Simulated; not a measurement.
# Rb_Mg (0) in a 56-atom cell of MgSc2S4 (Fd-3m), part 3 of 3

Wanted: the geometry of Rb_Mg at charge 0 in MgSc2S4 (Fd-3m), and the states that it brings. We take a cell of 56 host atoms with 1 Mg taken out and 1 Rb put in.

Plane-wave PAW DFT, PBEsol; relaxation and single points of a defect supercell.

So far: Set-up; Geometry, PBEsol; Single point on the relaxed structure.

## Step 4: A twin run

Level of this step: plane-wave DFT, PBEsol; single point of a neutral defect supercell on the structure relaxed with PBEsol, settings changed.

The same structure is run with another model, to see what that does to the forces and levels; the change is named below.

Contents of q0_M1.try0/input.yaml:

```yaml
crystal:
  lattice:
    - [10.58071308, 0.0, 0.0]
    - [0.0, 10.58071308, 0.0]
    - [0.0, 0.0, 10.58071308]
  atoms:
    - { symbol: Mg, position: [-0.00037317, -0.00054001, -0.00035979] }
    - { symbol: Mg, position: [-0.00050845, 0.49994819, 0.50030705] }
[... 3 atom lines left out ...]
    - { symbol: Rb, position: [0.21236258, 0.75199521, 0.75134139] }
[... 10 atom lines left out ...]
    - { symbol: Sc, position: [0.3807252, 0.12087091, 0.87240839] }
[... 8 atom lines left out ...]
    - { symbol: S, position: [0.39966514, 0.61051322, 0.61114673] }
[... 5 atom lines left out ...]
    - { symbol: S, position: [0.87712478, 0.86204563, 0.86220653] }
[... 3 atom lines left out ...]
    - { symbol: S, position: [0.87547196, 0.63680085, 0.63683131] }
[... 1 atom line left out ...]
    - { symbol: S, position: [0.10040589, 0.58408138, 0.91290463] }
[... 3 atom lines left out ...]
    - { symbol: S, position: [0.40231752, 0.88900034, 0.88969253] }
[... 2 atom lines left out ...]
    - { symbol: S, position: [0.13525167, 0.37776704, 0.64024386] }
    - { symbol: S, position: [0.13592497, 0.85821851, 0.11968167] }
[... 2 atom lines left out ...]
    - { symbol: S, position: [0.1358133, 0.11956719, 0.85853227] }
    - { symbol: S, position: [0.1351259, 0.63986059, 0.37781885] }
[... 3 atom lines left out ...]
    - { symbol: S, position: [0.0996729, 0.9131535, 0.5838848] }
[... 1 atom line left out ...]
    - { symbol: S, position: [0.6223621, 0.88302744, 0.1179962] }
  host:
    repeats: [1, 1, 1]
    atoms:
      - { symbol: Mg, position: [0.0, 0.0, 0.0] }
      - { symbol: Mg, position: [0.0, 0.5, 0.5] }
      # ... 54 more atoms of the perfect host
basis:
  ecutwfc: 420
  xc_grid: 2
hamiltonian:
  xc: pbesol
  hubbard: { sites: [{ species: Sc, l: d, u_eff: 5.0 }], double_counting: fll }
kpoints:
  mp_grid: { grid: [1, 1, 1], shift: [0.25, 0.25, 0.25] }
magnetization:
  spin_polarized: true
  initial_magnetization: 1
  spin_locking: { lock_magnetization: hard }
scf:
  occupations: { method: fixed }
  initial_density: { chi_scale: 0.3 }
  max_iter: 60
output:
  forces: true
  eigenvalues: true
  charged_corrections:
    epsilon: 6.61
    static_epsilon: 15.67
    defect_position: [0.25, 0.75, 0.75]
```

The run is started by

```bash
$ dft run input.yaml --threads 4 --pin off --max-ram 7536MiB --backend cpu --events-out ev --progress --plain --runs-dir out
```

Numbers of over 12 decimals in the logs are rounded to 6 here.

Log:

```text
[...]
Mg: projections on atomic orbitals take those of the free atom [He] 2s2 2p6 3s2, of charge +0.00 (hamiltonian.pseudopotentials.projection_atoms); the dataset's partial waves leave at most 2.0e-8 of an orbital's norm unspanned inside its sphere
Rb: projections on atomic orbitals take those of the free atom [Ar 3d10] 4s2 4p6 5s1, of charge +0.00 (hamiltonian.pseudopotentials.projection_atoms); the dataset's partial waves leave at most 2.5e-6 of an orbital's norm unspanned inside its sphere
Sc: projections on atomic orbitals take those of the free atom [Ne] 3s2 3p6 3d1 4s2, of charge +0.00 (hamiltonian.pseudopotentials.projection_atoms); the dataset's partial waves leave at most 3.7e-7 of an orbital's norm unspanned inside its sphere
S: projections on atomic orbitals take those of the free atom [Ne] 3s2 3p4, of charge +0.00 (hamiltonian.pseudopotentials.projection_atoms); the dataset's partial waves leave at most 1.6e-7 of an orbital's norm unspanned inside its sphere
[...]
Crystal: 56 atoms, lattice volume = 1184.527 Å³
Basis set: ecut = 420 eV, 23031 PW (Γ), exchange–correlation on 144×144×144 points (8 copies of the dense FFT grid, shifted against one another)
Bands: 280, of which v1, the nominal top of the filled ones, is band 224 counted from 1 (223 counted from 0)
Symmetry: 1 space group operations
[...]
k-points: 1
[...]
Starting moments: Σ|m| = 1 μB on 56 of 56 sites
[...]
SCF iter   1: F=—  HF=-78806.268582 eV  |F-HF|=—  |Δ(HF+E_count)|=         —  Δρ=6.20e-2 (↑6.19e-2 ↓6.20e-2)  dr2=3.44e2  dr2_m=1.38e-2  M=1.000 μB ∫|m|=1.039 μB  β_m=0.30  ethr=3.10e-3  ⟨swp⟩=4.0  Hψ=1692  notcnv=0  defer=94
[...]
SCF iter  13: F=-78749.511149 eV  HF=-78749.511149 eV  |F-HF|=3.38e-9  |Δ(HF+E_count)|=   2.31e-8  Δρ=4.97e-7 (↑4.70e-7 ↓4.97e-7)  dr2=2.48e-8  dr2_m=7.35e-11  M=1.000 μB ∫|m|=1.104 μB  ethr=2.24e-11  ⟨swp⟩=16.0  Hψ=3492  notcnv=0
SCF 1 converged in 13 iterations: F = -78749.511149 eV  dr2 = 2.48e-8
[...]
SCF converged after 13 iterations
[...]
Magnetization: 1.0000 μB (224.0000 up, 223.0000 down)
Absolute magnetization: 1.1058 μB (∫|ρ↑−ρ↓|, with the PAW one-centre terms)
[...]
Per-site moments (μB) at R_I (Å): [(0.000124446, 1.002682), (-4.4316726062454334e-5, 1.002406), (0.000414979, 1.001563), [... 53 left out ...]
Free energy (F): -78749.511149 eV
[...]
Internal energy: -78749.511149 eV  (E = F + TS)
E sigma→0 (E₀):  -78749.511149 eV
Fermi energy:    6.237310 (↑ 6.237310, ↓ 6.172236) eV
[...]
--- Forces (eV/Å), atoms counted from 1 ---
  atom   1  Mg    -0.00438517    -0.01774775    -0.01374985
  atom   2  Mg    -0.01176372     0.01009846     0.00581813
  [... 3 atoms left out ...]
  atom   6  Rb     0.01037443     0.00665430     0.00968760
  [... 19 atoms left out ...]
  atom  26  S     -0.28899741     0.29059111     0.28855041
  [... 5 atoms left out ...]
  atom  32  S      0.20997603     0.21843786     0.21985765
  [... 5 atoms left out ...]
  atom  38  S      0.24586487     0.22914559    -0.22132829
  [... 3 atoms left out ...]
  atom  42  S     -0.31581611    -0.29278239    -0.29792220
  [... 2 atoms left out ...]
  atom  45  S     -0.19960290     0.27831013    -0.20321485
  atom  46  S     -0.19981708     0.19586359    -0.30363439
  [... 2 atoms left out ...]
  atom  49  S     -0.19822103    -0.29758471     0.19595295
  atom  50  S     -0.20548301    -0.20582451     0.27822932
  [... 3 atoms left out ...]
  atom  54  S      0.24532897    -0.21892622     0.22524011
  [... 2 atoms left out ...]
  max |Σ_I F_I| component: 1.86e-5 eV/Å
--- Band table (eV) ---
[...]
Occupation matrices written to <dir>
```

The job ended after 41 s (4 threads of Intel Xeon 6975P-C (Granite Rapids), shared host; peak memory 3.5 GiB).

The change under test: hamiltonian.hubbard and scf.initial_density.chi_scale = 0.3. Keys that steer the run, such as step limits, occupations and the start, can differ too, as the input shows.

With another functional, other potentials or another cell content the total energies don't compare. The largest force component is 0.316 eV/Å, against 0.016 at the end of the first run.

From the caveats of place-levels on the PBEsol run of this state at a 2×2×2 shifted mesh, each cut to its opening words:

- charge 0 (1 μB): its alignment with the host at atomic sites is doubtful: the mean over the far sites moves by +0.0665 eV from their farther parts to their nearer, more than [...]
- charge 0 (1 μB): its moments are held at its close (magnetization.spin_locking), by a field of 0.029 eV a Bohr magneton, and its energy and levels are of the state that this [...]

## Step 5: Outcome

```
charge                                                                 : 0
total moment                                                           : 1.00 μB, locked in the input
energy gained in the first finished relaxation of this state as set up : 3.12 eV, from the randomly displaced start
largest displacement from the ideal sites                              : 0.51 Å
neighbours of Rb6                                                      : S 2.73, S 2.74, S 2.88, S 2.89, S 3.91, S 3.96 Å
move of Rb6 off its site                                               : 0.40 Å
states at the filling edge                                             : highest filled above lowest empty
largest moment in an atom's sphere                                     : 0.10 μB on S54; 1 other comes within a tenth of that
```

**Reading.** At charge 0 the cell relaxes by 3.12 eV from its start (a figure that depends in part on that start) in its first finished relaxation; after the last one (PBEsol) atoms stand up to 0.51 Å from the ideal sites. place-levels (PBEsol) holds charge 0 at 1 μB, and puts (0/−1) at 0.01 eV above the valence top, with a gap of 1.46 eV. The energy fell by 3.116 eV from the randomly displaced start; against the sites as typed, S54 ends farthest off, by 0.51 Å, once the mean shift is taken out. Under PBEsol at a 2×2×2 shifted mesh, the highest filled level lies above the lowest empty one, over k-points or spin channels, under a smearing of 0.01 eV. Under PBEsol the spin or a carrier reads as spread out; as far as it is, those hyperfine couplings shrink as the cell grows and aren't those of a centre alone. What this leaves open: PBEsol makes the gap too small and tends to spread out bound carriers.

[Logs are printed without paths, hosts, clocks, repeated set-up lines and the standing remarks that a program may print on its own settings, such as how far it seeks lower states.]

[Hosts, paths, dates, database ids (printed as entryN), source tags and the programs' standing remarks are cut or masked in the printed files.]

[A defect's name tells the site on which it was built; relaxed atoms can leave that site.]

[For some hosts the program warned that the k-mesh of the response run may be too coarse for force constants and the static dielectric constant; such warnings are not shown here.]
